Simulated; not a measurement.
# Angle-resolved view of bilayer InSe, part 3 of 4

Wanted: the bands by layer, the work function or ionisation potential, and valence spectra of bilayer InSe.

What experiments report for this system:
- Band energy, 2L, splitting at Gamma between v and v1 (±3/2): 0.87 eV (micro-ARPES; exfoliated bilayer under graphene; 100 K; Graphene-covered film; difference of two fitted band energies). “Indirect to direct gap crossover in two-dimensional InSe revealed by ARPES”, 2019, arxiv:1901.06943.

DFT, PBEsol, plane-wave PAW, default files, scalar-relativistic (the session's first sound run).

So far, gap on the k-mesh (eV): step 3 (relaxation) 1.01.

## (4) Bands by layer (continued)

Maxima picked by a test of local sharpness, so broad peaks and shoulders can be missing; peaks within 0.45 eV of a curve's cut are left out. Valence peaks, by row, the first 40 of 46 rows:

```
photon energy (eV)  binding energy (eV)  height (% of the maximum within 13 eV)  main shell  its share (%)
              21.2                5.877                                   25.38       Se 4p           93.3
              21.2                5.177                                   26.77       Se 4p          95.23
              21.2                3.277                                   42.89       Se 4p          92.34
              21.2                2.427                                   79.21       Se 4p           94.9
              21.2                1.977                                     100       Se 4p          96.14
              21.2                1.677                                   98.08       Se 4p          96.24
              21.2                1.177                                   68.29       Se 4p          94.19
              21.2               0.5771                                    36.6       Se 4p          94.75
              21.2              0.02711                                   14.25       Se 4p          95.83
                60                14.08                                    1127       In 4d          99.92
                60                5.877                                   5.471       In 4d           47.7
                60                1.977                                   8.388       Se 4p          54.66
                60                1.177                                    5.94       Se 4p          50.45
              1487                14.08                                   990.5       In 4d          99.19
              1487                11.93                                   91.64       In 4d          51.85
              1487                5.877                                    32.6       In 5s          42.15
              1487                5.177                                   22.62       Se 4p          54.98
              1487                3.277                                    27.3       Se 4p          73.13
              1487                2.427                                   45.53       Se 4p           80.7
              1487                2.027                                   54.53       Se 4p          84.27
              1487                1.677                                   54.76       Se 4p          84.83
              1487                1.177                                   38.92       Se 4p           79.4
              1487               0.5771                                   21.65       Se 4p          78.47
              1487              0.02711                                   8.834       Se 4p          76.41
              2150                14.08                                   911.2       In 4d          98.89
              2150                11.93                                     100       Se 4s          52.78
              2150                5.877                                   39.15       In 5s          46.47
              2150                5.177                                    26.1       Se 4p          51.58
              2150                3.277                                   30.39       Se 4p          71.32
              2150                2.427                                   50.05       Se 4p          79.49
              2150                2.027                                   59.53       Se 4p          83.36
              2150                1.627                                   59.95       Se 4p          83.93
              2150                1.177                                   42.82       Se 4p          77.95
              2150               0.5771                                   23.93       Se 4p           76.9
              2150              0.02711                                   9.709       Se 4p          75.35
              8048                14.13                                   295.9       In 4d          94.54
              8048                11.93                                     100       Se 4s          81.69
              8048                5.877                                   51.81       In 5s          66.28
              8048                5.177                                    28.4       In 5s          54.66
              8048                3.227                                   24.46       Se 4p          56.47
```

From the valence-band maximum. The planar mean, electrostatic potential by z:

```
z (Å)  planar mean, electrostatic potential (eV)
    0                                       5.54
    1                                       5.54
    2                                       5.54
    3                                       5.54
    4                                       5.54
    5                                       5.53
    6                                       5.33
    7                                       1.28
    8                                      -3.68
    9                                      -7.02
   10                                       1.31
   11                                     -0.690
   12                                      -7.18
   13                                      -2.79
   14                                       2.99
   15                                       1.23
   16                                      -3.71
   17                                      -7.10
   18                                       1.35
   19                                     -0.645
   20                                      -7.11
   21                                      -2.75
   22                                       3.11
   23                                       5.42
   24                                       5.54
   25                                       5.54
   26                                       5.54
   27                                       5.54
   28                                       5.54
```

Shapes are the site's partial DOS without matrix elements, which overweights lines from ligand s bands. Intensity against emission energy less the core level's binding energy, zero at the valence-band maximum; read off at these points; values in % of the unpolarised maximum:

```
emission energy less the core level's binding energy (eV)  Se K-beta valence  Se K-beta valence, E along x  Se K-beta valence, E along y  Se K-beta valence, E along z  Se L3-N1
                                                      -16               1.87                          1.86                          1.86                          1.87      8.77
                                                      -15               2.59                          2.60                          2.60                          2.58      22.5
                                                      -14               3.23                          3.31                          3.31                          3.07      35.9
                                                      -13               3.39                          3.51                          3.51                          3.15      63.4
                                                      -12               3.62                          3.77                          3.77                          3.33      99.6
                                                      -11               4.07                          4.24                          4.24                          3.72      46.5
                                                      -10               5.04                          5.30                          5.30                          4.54      15.1
                                                       -9               6.92                          7.38                          7.38                          6.01      7.25
                                                       -8               10.6                          11.5                          11.5                          8.67      4.66
                                                       -7               18.2                          20.4                          20.4                          13.8      4.47
                                                       -6               30.9                          35.0                          35.0                          22.7      7.78
                                                       -5               42.5                          46.5                          46.5                          34.7      7.20
                                                       -4               57.7                          57.6                          57.6                          57.9      6.45
                                                       -3               83.2                          79.8                          79.8                          89.8      5.65
                                                       -2              100.0                          94.5                          94.5                           111      4.96
                                                       -1               82.3                          74.7                          74.7                          97.4      3.30
                                                        0               47.7                          40.2                          40.2                          62.7      1.69
                                                        1               24.3                          20.3                          20.3                          32.2     0.875
```

Window up to 5.5 eV. Shell moments, by row:

```
element  shell  occupied states an atom  centre of occupied part (eV)  rms width of occupied part (eV)  centre up to the window's top (eV)  rms width up to the window's top (eV)
     Se     4s                    1.748                        -11.66                            2.717                              -10.26                                  5.089
     Se     4p                    4.418                        -2.663                            1.937                              -1.408                                  3.036
     In     5s                    1.127                        -5.585                            2.836                              -2.246                                  4.763
     In     5p                    1.667                        -4.399                            4.067                              0.4894                                  4.949
     In     4d                    9.985                        -14.02                           0.8642                                 -14                                  1.032
```

Recipe: projected DOS times atomic cross section and asymmetry factor (linear light, 54.7° from the polarisation), occupied states only, Fermi edge at 300 K, a Lorentzian width of 0.1 eV growing by 0.03 eV per eV of binding energy, and a resolution of 0.1 eV. Each atom is damped by exp[−depth/(λ cos θ)], θ = 30° from the normal, λ from the universal curve. Curves are cut 10 eV under the photon energy, above any shell that the free atom's threshold puts out of reach, or at the lower edge of the window: 10.8 eV at 21.2 eV, 16.4 eV at 60 eV, 16.4 eV at 1486.7 eV, 16.4 eV at 2150 eV and 16.4 eV at 8047.8 eV. Matrix elements of the solid and inelastic losses aren't modelled, nor non-dipole terms, which matter above 3 keV.

Share of each shell in the spectrum's area (%), by photon energy:

```
shell  21.2 eV  60 eV  1486.7 eV  2150 eV  8047.8 eV
Se 4s      0.0    0.6        5.2      6.9       22.6
Se 4p     94.8    0.8        8.4      9.5       12.9
In 5s      0.1    0.2        1.5      2.1        8.4
In 5p      5.1    0.1        1.1      1.4        3.2
In 4d      0.0   98.4       83.8     80.1       52.9
```

Cross sections used, in Mb an electron:

```
shell  21.2 eV  60 eV  1486.7 eV  2150 eV  8047.8 eV
Se 4s        -  0.091     0.0011   5.4e-4     3.3e-5
Se 4p      2.0  0.044     6.9e-4   2.9e-4     7.5e-6
In 5s   0.0079  0.042     5.0e-4   2.6e-4     1.9e-5
In 5p     0.37  0.018     2.4e-4   1.2e-4     4.9e-6
In 4d        -    3.0     0.0031   0.0011     1.4e-5
```

Regions along c: top from 18.4 to 25.0 Å, middle from 11.8 to 17.0 Å.

States with weight above 0.08 nearest the zero at K of the zone, within the window kept, -6.2 to 4.9 eV (levels that the program groups as degenerate share a row):

```
E (eV)  weight, total  weight, top  weight, middle
 -2.38           1.00         0.07            0.54
 -2.17           1.00         0.52            0.35
 -1.87           1.00         0.07            0.11
 -1.70           1.00         0.48            0.44
 -1.53           1.00         0.00            0.23
 -1.27           1.00         0.37            0.37
  2.02           1.00         0.41            0.24
  2.14           1.00         0.01            0.20
  2.84           1.00         0.45            0.31
  2.88           1.00         0.10            0.29
```

States with weight above 0.08 nearest the zero at Γ of the zone, within the window kept, -6.2 to 4.9 eV (levels that the program groups as degenerate share a row):

```
E (eV)  weight, total  weight, top  weight, middle
 -1.11           2.00         0.02            1.87
 -0.90           1.00         0.21            0.39
 -0.86           2.00         0.96            0.38
 -0.83           2.00         0.84            0.05
 -0.76           2.00         0.17            1.50
 -0.04           1.00         0.33            0.30
  1.01           1.00         0.26            0.37
  1.82           1.00         0.36            0.27
  2.40           1.00         0.19            0.38
  2.51           1.00         0.14            0.74
```

States with weight above 0.08 nearest the zero at M of the zone, within the window kept, -6.2 to 4.9 eV (levels that the program groups as degenerate share a row):

```
E (eV)  weight, total  weight, top  weight, middle
 -2.18           1.00         0.53            0.34
 -2.00           1.00         0.05            0.35
 -1.93           1.00         0.44            0.17
 -1.86           1.00         0.44            0.06
 -1.66           1.00         0.09            0.74
 -1.37           1.00         0.44            0.29
 -1.24           1.00         0.10            0.30
  1.61           1.00         0.21            0.42
  1.70           1.00         0.21            0.31
  2.10           1.00         0.43            0.18
```

The largest force component on a free atom is 0.066 eV/Å. The relaxation held a dispersion term that this run leaves out, so the two needn't agree; the term doesn't enter the levels.

Measured cost: 30 s on 4 threads of Intel Xeon 6975P-C (Granite Rapids), shared host (SCF, states at listed k-points, fields at the nuclei and DOS, PBEsol, InSe, 8 atoms, k-mesh 6×6×1, cutoff 420 eV).

(Continued in part 4 of 4.)

[Logs are printed without paths, hosts, clocks, repeated set-up lines and the standing remarks that a program may print on its own settings, such as how far it seeks lower states.]

[Hosts, paths, dates, database ids (printed as entryN), source tags and the programs' standing remarks are cut or masked in the printed files.]

[Maps of the electrostatic potential energy from the program leave out the sawtooth potential of an applied field or a dipole correction, so their vacuum need not be flat; work functions include it.]
